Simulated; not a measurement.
**Where Sc_Si puts its levels in the gap of SiC (P6_3mc)**

Charge states of Sc_Si in SiC (P6_3mc), set against the band edges. Model: a cell of 108 host atoms with 1 Si taken out and 1 Sc put in.

Main program and level: unnamed code; place-levels on r2SCAN runs: charge-transition levels and formation energies with image-charge correction and potential alignment at the atomic sites; PAW set soft_1.

The experiments to compare with:

“Charge spill-out and work function of few-layer graphene on SiC(0001)” (2018, arxiv:1806.04908) quotes from earlier work for SiC, 6H (bulk crystal, literature): band gap (indirect gap, experimental literature value) 3.03 eV [Literature value cited in passing in the theory part; temperature and measurement method …].

## 1. Set-up

The cell holds 108 atoms: 53 Si, 54 C and 1 Sc. Its edges and angles: a = 9.236 Å, b = 9.236 Å, c = 15.108 Å, α = 90.0°, β = 90.0°, γ = 120.0°. It derives from SiC (space group P6_3mc). Nearest the centre at fractional (0.667, 0.667, 0.500): Sc101 at 0.00 Å, C71 at 1.89 Å, C107 at 1.89 Å, C59 at 1.89 Å, C104 at 1.89 Å, Si77 at 3.08 Å, Si53 at 3.08 Å, Si5 at 3.08 Å.

The host's dielectric constants go in as inputs: (7.09, 7.09, 7.35) for the electrons alone, (10.43, 10.43, 10.95) with the ions, computed on the host (DFPT, PBEsol, on the r2SCAN cell), and a cell off the functional's own equilibrium shifts the ionic part.

The cell's shortest repeat is 9.2 Å.

## 2. What was run first

A transition level is the Fermi level at which two charge states cost the same, so each charge needs its own total energy, at its own relaxed structure.

Each atom starts 0.05 Å or so off its site in a random direction: a symmetric start keeps its symmetry, and would miss off-centre moves and Jahn–Teller distortions. Forces are taken at one point at (¼, ¼, ¼). The cell holds 1 electron more than the neutral one, with a uniform background that keeps it neutral on the whole.

The sampling was tested on the host first: at the k-points planned (1x1x1 shifted 0.25 0.25 0.25) its energy lies -0.041 eV an atom from the dense-mesh value, a large miss, so this sampling is coarse for the host.

One of the inputs; charge, spin and start change from state to state.

The input, qm1.relax/input.yaml:

```yaml
crystal:
  lattice:
    - [3.07866498, 0.0, 0.0]
    - [-1.53933249, 2.66620208, 0.0]
    - [0.0, 0.0, 15.1078644]
  atoms:
    - { symbol: Si, position: [0.33333333, 0.66666667, 0.8329854] }
    - { symbol: Si, position: [0.66666667, 0.33333333, 0.3329854] }
    - { symbol: Si, position: [0.66666667, 0.33333333, 0.66650102] }
    - { symbol: Si, position: [0.33333333, 0.66666667, 0.16650102] }
    - { symbol: Si, position: [0.0, 0.0, 0.49972248] }
    - { symbol: Si, position: [0.0, 0.0, 0.99972248] }
    - { symbol: C, position: [0.0, 0.0, 0.87436694] }
    - { symbol: C, position: [0.0, 0.0, 0.37436694] }
    - { symbol: C, position: [0.33333333, 0.66666667, 0.70799668] }
    - { symbol: C, position: [0.66666667, 0.33333333, 0.20799668] }
    - { symbol: C, position: [0.66666667, 0.33333333, 0.54152848] }
    - { symbol: C, position: [0.33333333, 0.66666667, 0.04152848] }
  supercell: [3, 3, 1]
  defects: [{ substitution: { at: 100, symbol: Sc } }]
total_charge: -1
basis:
  ecutwfc: 500
  xc_grid: 2
hamiltonian:
  xc: r2scan
  pseudopotentials: { kind: paw, paw: { folder: soft_1 } }
kpoints:
  mp_grid: { grid: [1, 1, 1], shift: [0.25, 0.25, 0.25] }
scf:
  occupations: { method: fixed }
  max_iter: 60
output:
  forces: true
  charged_corrections:
    epsilon: [7.09, 7.09, 7.35]
    static_epsilon: [10.43, 10.43, 10.95]
relax:
  f_tol: 0.02
  max_steps: 80
  random_displacement: { amplitude: 0.05, seed: 6257 }
checkpoint:
  write: "../qm1.relax.run"
  compress: false
  write_wavefunctions: true
  write_every: 100000
```

Started as:

```
dft run input.yaml --threads 4 --pin off --max-ram 15073MiB --backend cpu --events-out ev --progress --plain --runs-dir out
```

Defect states can disperse in a cell of this size, so the energy is taken again at a 2×2×2 shifted mesh, on the relaxed structure.

The run of this state that the levels use, under r2SCAN:

The input, qm1.point/input.yaml:

```yaml
crystal:
  checkpoint: "../qm1.relax.run"
  host: checkpoint
total_charge: -1
basis:
  ecutwfc: 500
  xc_grid: 2
hamiltonian:
  xc: r2scan
  pseudopotentials: { kind: paw, paw: { folder: soft_1 } }
kpoints:
  mp_grid: { grid: [2, 2, 2], shift: [0.5, 0.5, 0.5] }
scf:
  occupations: { method: fermi_dirac, width: 0.01 }
  max_iter: 60
output:
  forces: true
  eigenvalues: true
  charged_corrections:
    epsilon: [7.09, 7.09, 7.35]
    static_epsilon: [10.43, 10.43, 10.95]
    defect_position: [0.666667, 0.666667, 0.499722]
  eigenstates: { localisation: true }
  populations: true
  band_densities: [{ bands: [v1, v1] }, { bands: [c1, c1] }]
  write_density: true
  write_potential: true
  volumetric_format: npy
checkpoint:
  read: "../qm1.relax.run"
  write: "../qm1.point.run"
  compress: false
  write_wavefunctions: false
  write_every: 100000
```

Relaxations under r2SCAN at one point at (¼, ¼, ¼); times on 4 threads of Arm Neoverse V1, shared host:

```csv
charge,moment (μB),occupations,outcome,steps,largest displacement against the far atoms (Å),time
−1,0,fixed,converged,5,0.23,3.1 min
−1,2,fixed,converged,8,0.37,12 min
0,1,fixed,converged,11,0.35,15 min
+1,0,fixed,not converged,-,-,1.9 min
+1,0,fermi-dirac,converged,9,0.37,6.2 min
+1,2,fixed,converged,11,0.31,16 min
```

Single points under r2SCAN at a 2×2×2 shifted mesh; times on 4 threads of Arm Neoverse V1, shared host:

```csv
charge,moment (μB),occupations,outcome,time
−1,0,fermi-dirac,converged,3.8 min
−1,2,fermi-dirac,converged,10 min
0,1,fermi-dirac,converged,8.6 min
+1,0,fermi-dirac,converged,4.1 min
+1,2,fermi-dirac,converged,11 min
```

Distances (Å) from Sc101 to the nearest atoms after relaxation with r2SCAN:

```csv
charge,moment (μB),1.,2.,3.,4.,5.,6.
−1,0,C 2.08,C 2.09,C 2.09,C 2.10,Si 3.07,Si 3.07
−1,2,C 2.10,C 2.11,C 2.11,C 2.12,Si 3.04,Si 3.05
0,1,C 2.09,C 2.11,C 2.11,C 2.12,Si 3.05,Si 3.05
+1,0,C 2.09,C 2.12,C 2.13,C 2.14,Si 2.99,Si 3.00
+1,2,C 2.11,C 2.11,C 2.13,C 2.13,Si 3.06,Si 3.06
```

## 3. place-levels, r2SCAN

A charged cell interacts with its images and the background, and its potential has another zero than the host's. place-levels removes the first by a point-charge model, screened by the static dielectric constant since the ions have relaxed around the charge, and the second by comparing potentials at atoms far from the defect.

The host is a run of the defect-free crystal in the same cutoffs, grids and k-points, so that basis and sampling errors cancel in part in the differences. The host is run in a cell of 12 atoms on a matching mesh. Its band edges are searched through the zone by a band path, so the gap is smaller than, or equal to, that on the mesh. Chemical potentials are energies per atom of Si (diamond) and Sc (hcp), run with the same functional and cutoff.

The input, levels.point.yaml:

```yaml
host:
  run: host.point.run
states: [qm1.point.run, qm1_M2.point.run, q0_M1.point.run, qp1.point.run, qp1_M2.point.run]
geometry_from:
  qm1.point.run: qm1.relax.run
  qm1_M2.point.run: qm1_M2.relax.run
  q0_M1.point.run: q0_M1.relax.run
  qp1.point.run: qp1.relax_smeared.run
  qp1_M2.point.run: qp1_M2.relax.run
  host.point.run: host.relax.run
chemical_potentials:
  Si:
    energy: -639.06578
    dataset: <sha256 of the dataset>
  Sc:
    energy: -2140.560492
    dataset: <sha256 of the dataset>
epsilon: [7.09, 7.09, 7.35]
static_epsilon: [10.43, 10.43, 10.95]
vertical:
  - { from: qm1.point.run, to: qm1.point_neutral.run }
  - { from: qm1_M2.point.run, to: qm1_M2.point_neutral.run }
  - { from: qp1.point.run, to: qp1.point_neutral.run }
  - { from: qp1_M2.point.run, to: qp1_M2.point_neutral.run }
```

Started as:

```
dft place-levels levels.point.yaml -- --threads 4 --pin off --max-ram 15073MiB
```

Numbers of over 12 decimals in the logs are rounded to 6 here.

The log of the run:

```text
[... repeated set-up lines and file paths are left out, and long positions are rounded to six places ...]
(+1/0) 0.109 eV beneath the valence edge (-0.182 eV without the band-filling correction), in the valence band
(0/-1) 0.362 eV above the valence edge, 2.006 eV under the conduction edge
formation energy of charge +1: +3.091 eV with the Fermi level at the valence edge
formation energy of charge 0: +2.982 eV with the Fermi level at the valence edge
formation energy of charge -1: +3.344 eV with the Fermi level at the valence edge
vertical -1 to 0: no energy, since no alignment is typed
  the change from vertical[0].from (qm1.point.run) to vertical[0].to (qm1.point_neutral.run): by its potential at epsilon [7.09, 7.09, 7.35] it stands at 0.591 0.742 0.542, with an rms radius of about 3.4 Å (1.8 1.8 2.3 Å across the planes of the cell's [...]
vertical -1 to 0: no energy, since no alignment is typed
  the change from vertical[1].from (qm1_M2.point.run) to vertical[1].to (qm1_M2.point_neutral.run): by its potential at epsilon [7.09, 7.09, 7.35] it stands at 0.661 0.669 0.613, with an rms radius of about 5.4 Å (2.7 2.8 3.7 Å across the planes of the cell's [...]
vertical +1 to 0: no energy, since no alignment is typed
  the change from vertical[2].from (qp1.point.run) to vertical[2].to (qp1.point_neutral.run): by its spins about the atoms it stands at 0.550 0.786 0.540, with an rms radius of about 2.6 Å (1.5 1.3 1.6 Å across the planes of the cell's vectors); [...]
vertical +1 to 0: no energy, since no alignment is typed
  the change from vertical[3].from (qp1_M2.point.run) to vertical[3].to (qp1_M2.point_neutral.run): by its potential at epsilon [7.09, 7.09, 7.35] it stands at 0.609 0.710 0.476, with an rms radius of about 3.8 Å (1.6 1.7 3.0 Å across the planes of the cell's [...]
  edges by r2scan, gap 2.368 eV; the host is sampled to repeats of 18.47 Å
  the defect's cells are sampled to repeats of 18.47 Å, like sampling
  charge +1: -49639.6979 eV with its correction of +0.202 eV, at epsilon [10.43, 10.43, 10.95], aligned at sites: +0.0359 eV, mean over 73 atomic sites at or beyond 4.62 Å from the host's site at [0.6663, 0.6671, 0.4997] by the defect at [0.6667, 0.6667, [...]
  states[4] (qp1_M2.point.run): levels filled in part (TS 0.004 eV): its energy is of no whole electron's
  charge 0: +0.000 eV for its dipole among its images, +0.035 omitted
  charge -1: -49620.6491 eV with its correction of +0.067 eV, at epsilon [10.43, 10.43, 10.95], aligned at sites: +0.1000 eV, mean over 73 atomic sites at or beyond 4.62 Å from the host's site at [0.6663, 0.6671, 0.4997] by the defect at [0.6667, 0.6667, [...]
  charge +1: states[3] (qp1.point.run) stands 0.123 eV higher, with a moment of 0.00 μB against 2.00
  states[3] (qp1.point.run): levels filled in part (TS 0.010 eV): its energy is of no whole electron's
  charge -1: states[1] (qm1_M2.point.run) stands 2.371 eV higher, with a moment of 2.00 μB against 0.00
  states[1] (qm1_M2.point.run): levels filled in part (TS 0.002 eV): its energy is of no whole electron's
  of states[4] (qp1_M2.point.run): it parts from the run at its places by a charge that spreads by about 1.7 Å along one vector (1.4 Å or more is wide), by its potential at epsilon [7.09, 7.09, 7.35], taken for that of held ions (one typed too small widens [...]
  of states[2] (q0_M1.point.run): stability_check_not_made
  of states[0] (qm1.point.run): it parts from the run at its places by a charge that spreads by about 1.8 Å along one vector (1.4 Å or more is wide), by its potential at epsilon [7.09, 7.09, 7.35], taken for that of held ions (one typed too small widens it), [...]
  of states[3] (qp1.point.run): it parts from the run at its places by a charge that spreads by about 1.5 Å along one vector (1.4 Å or more is wide), by the spins about the atoms, where the cell does not tell a trapped carrier from a band state. [...]
  of states[1] (qm1_M2.point.run): it parts from the run at its places by a charge that spreads by about 2.8 Å along one vector (1.4 Å or more is wide), by its potential at epsilon [7.09, 7.09, 7.35], taken for that of held ions (one typed too small widens [...]
  of vertical[0].from (qm1.point.run): it parts from the run at its places by a charge that spreads by about 1.8 Å along one vector (1.4 Å or more is wide), by its potential at epsilon [7.09, 7.09, 7.35], taken for that of held ions (one typed too small [...]
  vertical[0].to (qm1.point_neutral.run): levels filled in part (TS 0.005 eV): its energy is of no whole electron's
  of vertical[0].to (qm1.point_neutral.run): stability_check_not_made
  vertical[1].from (qm1_M2.point.run): levels filled in part (TS 0.002 eV): its energy is of no whole electron's
  of vertical[1].from (qm1_M2.point.run): its sublattices stand up to 0.0113 Å off the host's, which by the two runs' forces adds about +0.02 eV to its energy against the host's, and moves the band edges: relax the crystal first, and build the cells on it; [...]
  of vertical[1].to (qm1_M2.point_neutral.run): it set out from the moments of a save, which an earlier run chose (saved_moments_taken); stability_check_not_made
  vertical[2].from (qp1.point.run): levels filled in part (TS 0.010 eV): its energy is of no whole electron's
  of vertical[2].from (qp1.point.run): its sublattices stand up to 0.0213 Å off the host's, which by the two runs' forces adds about +0.01 eV to its energy against the host's, and moves the band edges: relax the crystal first, and build the cells on it; [...]
  of vertical[2].to (qp1.point_neutral.run): stability_check_not_made
  vertical[3].from (qp1_M2.point.run): levels filled in part (TS 0.004 eV): its energy is of no whole electron's
  of vertical[3].from (qp1_M2.point.run): stability_check_not_made; [...]
  of vertical[3].to (qp1_M2.point_neutral.run): it set out from the moments of a save, which an earlier run chose (saved_moments_taken); stability_check_not_made
```

Elapsed: 0.83 s, on 4 threads of Arm Neoverse V1, shared host.

Levels between the charges placed, in eV above the valence top:

```csv
,gap (eV),(+1/0),(0/−1)
r2SCAN,2.37,-0.11,0.36
```

Corrections by state:

```csv
charge,moment (μB),image terms and alignment (eV),band filling (eV),ε used,"over the lowest of its charge, as the program ranks them, band filling apart (eV)"
+1,2.0,0.202,-0.073,"principal values (10.43, 10.43, 10.95)",0.000
0,1.0,0.000,-,-,0.000
−1,0.0,0.067,-,"principal values (10.43, 10.43, 10.95)",0.000
+1,0.0,0.163,-,"principal values (10.43, 10.43, 10.95)",0.123
−1,2.0,0.044,-,"principal values (10.43, 10.43, 10.95)",2.371
```

The charged structures listed were also run neutral, and place-levels reads from each pair, by the potential or the spins, how wide the charge is by which they differ; that can be the carrier of either run.

```csv
charge,rms radius (Å),spread where it is widest against the cell (Å),wide from (Å),reading
+1,3.8,1.65,1.39,wide
−1,3.4,1.76,1.39,wide
```

The neutral runs of these pairs need not share the spin of the lowest neutral state, and very wide values only mean spread over the cell.

From the program's caveats on the states, each cut to its opening words:

- charge +1 (2 μB): it parts from the run at its places by a charge that spreads by about 1.7 Å along one vector (1.4 Å or more is wide), by its potential at epsilon [7.09, 7.09, [...]
- charge +1 (2 μB): a band-filling correction moves a carrier to the host's band edge, which changes its energy by -0.073 eV
- charge +1 (2 μB): the host's ions (past the first shell or, of a walk that freed a part, those that it held) aren't shown at rest: they stand up to 0.074 Å off their sites, 1.94 [...]
- charge +1 (2 μB), 0 (1 μB), −1 (2 μB): flagged: stability check not made
- charge −1: it parts from the run at its places by a charge that spreads by about 1.8 Å along one vector (1.4 Å or more is wide), by its potential at epsilon [7.09, 7.09, [...]
- charge +1: it parts from the run at its places by a charge that spreads by about 1.5 Å along one vector (1.4 Å or more is wide), by the spins about the atoms, where the [...]
- charge +1: the host's ions (past the first shell or, of a walk that freed a part, those that it held) aren't shown at rest: they stand up to 0.082 Å off their sites, 1.75 [...]
- charge +1: its sublattices stand up to 0.0213 Å off the host's, which by the two runs' forces adds about +0.01 eV to its energy against the host's, and moves the band [...]
- charge −1 (2 μB): it parts from the run at its places by a charge that spreads by about 2.8 Å along one vector (1.4 Å or more is wide), by its potential at epsilon [7.09, 7.09, [...]
- charge −1 (2 μB): its alignment with the host at atomic sites is doubtful: the mean over the far sites moves by -0.0623 eV from their farther parts to their nearer, more than [...]
- charge −1 (2 μB): its sublattices stand up to 0.0113 Å off the host's, which by the two runs' forces adds about +0.02 eV to its energy against the host's, and moves the band [...]
- charge −1 (2 μB): its moments are held at its close (magnetization.spin_locking), by a field of 1.092 eV a Bohr magneton, and its energy and levels are of the state that this [...]

The host's formation energy from the elements is -0.356 eV per atom; it sets how far the chemical potentials can move.

Limit set by the element alone; other compounds of these elements are not counted. Chemical potentials from the elements' reference states: C 0.00 eV, Si -0.71 eV, Sc 0.00 eV. Formation energy by charge state (C-rich; gap 2.37 eV):

```csv
charge,at valence top (eV),at conduction bottom (eV),correction included (eV)
+1,2.38,4.75,0.13
0,2.27,2.27,0.00
−1,2.63,0.26,0.07
```

Fermi level (eV), lowest formation energy (eV) and a bar from the least value:
```
     0.00       2.27 ##############################
     0.22       2.27 ##############################
     0.43       2.20 #############################
     0.65       1.99 ##########################
     0.86       1.77 #######################
     1.08       1.56 ###################
     1.29       1.34 ################
     1.51       1.12 #############
     1.72       0.91 ##########
     1.94       0.69 ######
     2.15       0.48 ###
     2.37       0.26
```

Limit set by the element alone; other compounds of these elements are not counted. Chemical potentials from the elements' reference states: Si 0.00 eV, C -0.71 eV, Sc 0.00 eV. Formation energies (Si-rich), with the Fermi level at the valence top and at the conduction bottom (gap 2.37 eV):

```csv
charge,at valence top (eV),at conduction bottom (eV),correction included (eV)
+1,3.09,5.46,0.13
0,2.98,2.98,0.00
−1,3.34,0.98,0.07
```

| Fermi level (eV) | lowest formation energy (eV) |
| --- | --- |
| 0.00 | 2.98 |
| 0.22 | 2.98 |
| 0.43 | 2.91 |
| 0.65 | 2.70 |
| 0.86 | 2.48 |
| 1.08 | 2.27 |
| 1.29 | 2.05 |
| 1.51 | 1.84 |
| 1.72 | 1.62 |
| 1.94 | 1.41 |
| 2.15 | 1.19 |
| 2.37 | 0.98 |

## 4. What came out

- gap of the host: 2.37 eV (r2SCAN)
- level (plus 1/0): 0.11 eV below the valence top (-0.18 eV above the valence top without the band-filling term)
- level (0/minus 1): 0.36 eV above the valence top
- lowest of the charges placed, just above the valence top (0.02 eV): 0
- lowest of the charges placed, just below the conduction bottom (0.02 eV): −1
- lowest formation energy at mid-gap of the charges run, C-rich: 1.45 eV
- lowest formation energy at mid-gap of the charges run, Si-rich: 2.16 eV

In words: Of the charges placed (−1, 0 and +1), the lowest changes at 0.36 eV (0/−1) above the valence top, in a gap of 2.37 eV. Charges below −1 were not placed, so these runs say nothing of levels that involve them. States placed: +1 at 2 μB and 0 μB; 0 at 1 μB; −1 at 0 μB and 2 μB. Other spin states or structures, where not listed, weren't placed. The program finds carriers beyond a band edge of the host and adds a band-filling term at charge +1 (-0.07 eV); steps to such a charge show no bound level, and a defect level inside a band would be read the same way. Sc is taken at its element; compounds, which aren't counted here, bound the chemical potentials and would shift these formation energies. The program doubts the alignment of potentials for at least one state, a sign that the cell is small. Limits: r2SCAN makes the gap too small and tends to spread out bound carriers; force components of up to 0.28 eV/Å remain in a run at the final settings.

Calculation against experiment:

| quantity | measured | r2SCAN |
| --- | --- | --- |
| band gap (least gap of the host) (eV) | 3.03 | 2.37 (-0.66 eV) |

Measured values from arxiv:1806.04908 (2018).

Verdict: The band gap is off by -0.66 eV: a clear miss. Local and semilocal functionals usually give gaps below the measured ones. Zero-point and thermal motion shift the measured gap.

[Logs are printed without paths, hosts, clocks, repeated set-up lines and the standing remarks that a program may print on its own settings, such as how far it seeks lower states.]

[Hosts, paths, dates, database ids (printed as entryN), source tags and the programs' standing remarks are cut or masked in the printed files.]

[Where a table of states has a column of steps, it counts the stored structures, which are thinned; the runs took as many ionic steps or more.]

[A defect's name tells the site on which it was built; relaxed atoms can leave that site.]

[For some hosts the program warned that the k-mesh of the response run may be too coarse for force constants and the static dielectric constant; such warnings are not shown here.]
